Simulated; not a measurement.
# MgO (Fm-3m): the host for defect calculations

Aim: the runs on the perfect crystal MgO (Fm-3m) that a defect calculation needs first.

Program: an electronic-structure code. Level of theory: plane-wave PAW DFT, PBEsol; relaxation of the host's cell and atoms; PAW set soft_1, in the first sound run; inputs show where later runs differ. Results are calculated unless marked as measured.

Experimental background.

For MgO, rocksalt (polycrystalline end member, 300 K), “Disentangling orbital and spin exchange interactions for Co2+ on a rocksalt lattice” (2018, arxiv:1807.05012) gives, by powder X-ray diffraction: lattice constant a (cubic cell parameter) 4.2118 ± 0.0001 Å [room-temperature value].

For MgO, rocksalt (wedged single crystal slab, 295 K), “Infrared Optical Properties of Ferropericlase (Mg1-xFexO): Experiment and Theory” (2007, arxiv:0704.2267) gives, by infrared reflectance, oscillator fit: ε∞ (high-frequency dielectric constant) 2.95 ± 0.1.

This is a report of a sequence of runs, with most program output left out.

### 1. The starting structure

The structure is cubic, space group Fm-3m (No. 225). Conventional cell: a = 4.194 Å, b = 4.194 Å, c = 4.194 Å, α = 90.00°, β = 90.00°, γ = 90.00°. Nearest to Mg lie 6 O at 2.10 Å. Nearest to O lie 6 Mg at 2.10 Å. Farther neighbours and most contacts between anions are not listed.

### 2. Host cell relaxation

Lattice and positions are set free, within the symmetry that the program keeps.

The input, cell/input.yaml:

```yaml
crystal:
  lattice:
    - [0.0, 2.0970014, 2.0970014]
    - [2.0970014, 0.0, 2.0970014]
    - [2.0970014, 2.0970014, 0.0]
  atoms:
    - { symbol: Mg, position: [0.0, 0.0, 0.0] }
    - { symbol: O, position: [0.5, 0.5, 0.5] }
basis:
  ecutwfc: 420
  xc_grid: 2
hamiltonian:
  xc: pbesol
  pseudopotentials: { kind: paw, paw: { folder: soft_1 }, xc_functional: pbe }
kpoints:
  mp_grid: { grid: [11, 11, 11] }
scf:
  occupations: { method: fixed }
  max_iter: 100
relax:
  f_tol: 0.005
  max_steps: 60
  cell: {}
output:
  forces: true
  stress: true
checkpoint:
  write: "../cell.run"
  compress: false
  write_wavefunctions: false
  write_every: 100000
```

Run with:

```
$ dft run input.yaml --threads 32 --pin off --max-ram 84787MiB --backend cpu --events-out ev --progress --plain --runs-dir out
```

Elapsed: 1.4 s, on 32 threads of Arm Neoverse V2, shared host; peak memory 0.088 GiB; 9.9 s of CPU time.

Step by step:

```
step  energy less that of the first step (eV)  largest force component (eV/Å)  pressure (GPa)  volume (Å³)
   1                                   0.0000                          0.0000            2.42        18.44
   2                                  -0.0011                          0.0000            1.38        18.56
   3                                  -0.0014                          0.0000            0.03        18.71
   4                                  -0.0020                          0.0000            0.10        18.71
   5                                  -0.0020                          0.0000            0.00        18.72
  6*                                  -0.0020                          0.0000            0.00        18.72
```

Relaxation steps marked * repeat the geometry before them on a plane-wave basis chosen anew for their cell, so energy and pressure can jump there. The log counts 2 steps on a newly chosen plane-wave basis, not all of them marked here; energy and pressure can jump at such steps.

The run keeps the 48 symmetry operations that it works with, so distortions that break them were not tested.

```csv
"conventional cell, symmetrised",before,after,change
a (Å),4.194,4.215,+0.5 %
b (Å),4.194,4.215,+0.5 %
c (Å),4.194,4.215,+0.5 %
volume (Å³/atom),9.22,9.36,+1.5 %
```

The relaxed structure:

```
Mg O
1.0
     0.00000    2.10743    2.10743
     2.10743    0.00000    2.10743
     2.10743    2.10743    0.00000
Mg O
1 1
Direct
  0.00000 0.00000 0.00000
  0.50000 0.50000 0.50000
```

Numbers from this step:

| Quantity | Value |
| --- | --- |
| pressure | 0.004236 GPa |

The relaxation ends with a pressure of 0.00 GPa.

### 3. Dielectric tensors of the host

The response to a uniform electric field gives the electronic dielectric tensor.

This step: plane-wave PAW DFPT, PBEsol; dielectric tensors, Born charges and zone-centre modes of the host; PAW set soft_1.

The input, eps/input.yaml:

```yaml
crystal:
  lattice:
    - [0.0, 2.1074328461, 2.1074328461]
    - [2.1074328461, 0.0, 2.1074328461]
    - [2.1074328461, 2.1074328461, 0.0]
  atoms:
    - { symbol: Mg, position: [0.0, 0.0, 0.0] }
    - { symbol: O, position: [0.5, 0.5, 0.5] }
basis:
  ecutwfc: 420
hamiltonian:
  xc: pbesol
  pseudopotentials: { kind: paw, paw: { folder: soft_1 }, xc_functional: pbe }
kpoints:
  mp_grid: { grid: [10, 10, 10] }
scf:
  occupations: { method: fixed }
  max_iter: 100
phonons:
  method: dfpt
  dielectric: true
  rigid_motions: translations
```

Wall time 1.8 s (32 threads); peak memory 0.1 GiB; 17 s of CPU time.

Electronic dielectric tensor:

```
3.24 0.00 0.00
0.00 3.24 0.00
0.00 0.00 3.24
```

Static dielectric tensor:

```
10.37  0.00  0.00
 0.00 10.37  0.00
 0.00  0.00 10.37
```

The electronic dielectric tensor is isotropic, 3.24. The static dielectric tensor is isotropic, 10.37.

### 4. Host on a dense mesh

This step: plane-wave PAW DFT, PBEsol; single point of the defect-free host, a test of the k-point sampling; PAW set soft_1.

The input, dense/input.yaml:

```yaml
crystal:
  lattice:
    - [0.0, 2.1074328461, 2.1074328461]
    - [2.1074328461, 0.0, 2.1074328461]
    - [2.1074328461, 2.1074328461, 0.0]
  atoms:
    - { symbol: Mg, position: [0.0, 0.0, 0.0] }
    - { symbol: O, position: [0.5, 0.5, 0.5] }
basis:
  ecutwfc: 420
  xc_grid: 2
hamiltonian:
  xc: pbesol
  pseudopotentials: { kind: paw, paw: { folder: soft_1 }, xc_functional: pbe }
kpoints:
  mp_grid: { grid: [11, 11, 11] }
scf:
  occupations: { method: fermi_dirac, width: 0.01 }
  max_iter: 100
  lower_state_search: "off"
checkpoint:
  write: "../dense.run"
  compress: false
  write_wavefunctions: false
  write_every: 100000
```

The job ended after 0.27 s (32 threads; peak memory 0.088 GiB).

### 5. Defect free supercell at the zone centre

The supercell is run at the zone centre, to see how far that sampling misses the dense mesh.

System of this step: MgO (Fm-3m). The cell holds 72 atoms: 36 Mg and 36 O. Its edges and angles: a = 8.941 Å, b = 8.941 Å, c = 11.921 Å, α = 60.0°, β = 60.0°, γ = 60.0°.

The input, pristine.sampling_gamma/input.yaml:

```yaml
crystal:
  lattice:
    - [0.0, 6.3222985384, 6.3222985384]
    - [6.3222985384, 0.0, 6.3222985384]
    - [8.4297313845, 8.4297313845, 0.0]
  atoms:
    - { symbol: Mg, position: [0.0, 0.0, 0.0] }
    - { symbol: O, position: [0.1666666667, 0.1666666667, 0.125] }
    - { symbol: Mg, position: [0.0, 0.0, 0.25] }
    - { symbol: O, position: [0.1666666667, 0.1666666667, 0.375] }
    - { symbol: Mg, position: [0.0, 0.0, 0.5] }
    - { symbol: O, position: [0.1666666667, 0.1666666667, 0.625] }
    - { symbol: Mg, position: [0.0, 0.0, 0.75] }
    - { symbol: O, position: [0.1666666667, 0.1666666667, 0.875] }
[... 60 atom lines left out ...]
    - { symbol: Mg, position: [0.6666666667, 0.6666666667, 0.5] }
    - { symbol: O, position: [0.8333333333, 0.8333333333, 0.625] }
    - { symbol: Mg, position: [0.6666666667, 0.6666666667, 0.75] }
    - { symbol: O, position: [0.8333333333, 0.8333333333, 0.875] }
basis:
  ecutwfc: 420
  xc_grid: 2
hamiltonian:
  xc: pbesol
  pseudopotentials: { kind: paw, paw: { folder: soft_1 }, xc_functional: pbe }
kpoints:
  mp_grid: { grid: [1, 1, 1] }
scf:
  occupations: { method: fermi_dirac, width: 0.01 }
  max_iter: 100
  lower_state_search: "off"
checkpoint:
  write: "../pristine.sampling_gamma.run"
  compress: false
  write_wavefunctions: false
  write_every: 100000
```

Run with:

```
$ dft run input.yaml --threads 32 --pin off --max-ram 84787MiB --backend cuda --events-out ev --progress --plain --runs-dir out --max-vram 78GiB
```

The job ended after 1.2 s (1 × NVIDIA GB200 with 32 threads; peak memory 0.98 GiB; 2.4 s of CPU time).

### 6. Defect free supercell at the quarter point

The supercell is run at one point off the zone centre, to see how far that sampling misses the dense mesh.

pristine.sampling_quarter/input.yaml, as its differences from pristine.sampling_gamma/input.yaml of step 5:

```diff
@@ -85,3 +85,3 @@
 kpoints:
-  mp_grid: { grid: [1, 1, 1] }
+  mp_grid: { grid: [1, 1, 1], shift: [0.25, 0.25, 0.25] }
 scf:
@@ -91,3 +91,3 @@
 checkpoint:
-  write: "../pristine.sampling_gamma.run"
+  write: "../pristine.sampling_quarter.run"
   compress: false
```

Wall time 1.3 s (1 × NVIDIA GB200 with 32 threads); peak memory 1.1 GiB.

### 7. Results

| Item | Value |
| --- | --- |
| primitive cell vectors, lengths | 2.980, 2.980, 2.980 Å |
| electronic dielectric constant | 3.24 |
| static dielectric constant | 10.37 |
| gap on the k-mesh of the response run (PBEsol) | 4.62 eV |
| energy an atom at the zone centre alone less that on the dense mesh | 0.026 eV |
| energy an atom at one point at (¼, ¼, ¼) less that on the dense mesh | 0.008 eV |

Step 2: The cell grew by 1.5 % in volume. The k-mesh can miss the band edges, so this gap is an upper bound at this level. All at zero temperature.

Comparison with the measured values:

```
               quantity  measured          PBEsol
 lattice constant a (Å)    4.2118  4.215 (+0.1 %)
ε∞ (mean of the tensor)      2.95  3.24 (+10.0 %)
```

Measured values from arxiv:1807.05012 (2018) and arxiv:0704.2267 (2007).

How well it matches: The lattice constant a is off by +0.1 %: good agreement. The ε∞ is off by +10.0 %: fair agreement. The grades are ours: good and fair within 0.7 and 1.5 % for the lattice constant a and 7 and 18 % for the ε∞. Zero-point motion and thermal expansion (measured at up to 300 K) are not in the computed lattice constants.

[Logs are printed without paths, hosts, clocks, repeated set-up lines and the standing remarks that a program may print on its own settings, such as how far it seeks lower states.]

[Hosts, paths, dates, database ids (printed as entryN), source tags and the programs' standing remarks are cut or masked in the printed files.]

[Runs of the host that timed out are not shown.]

[For some hosts the program warned that the k-mesh of the response run may be too coarse for force constants and the static dielectric constant; such warnings are not always shown.]
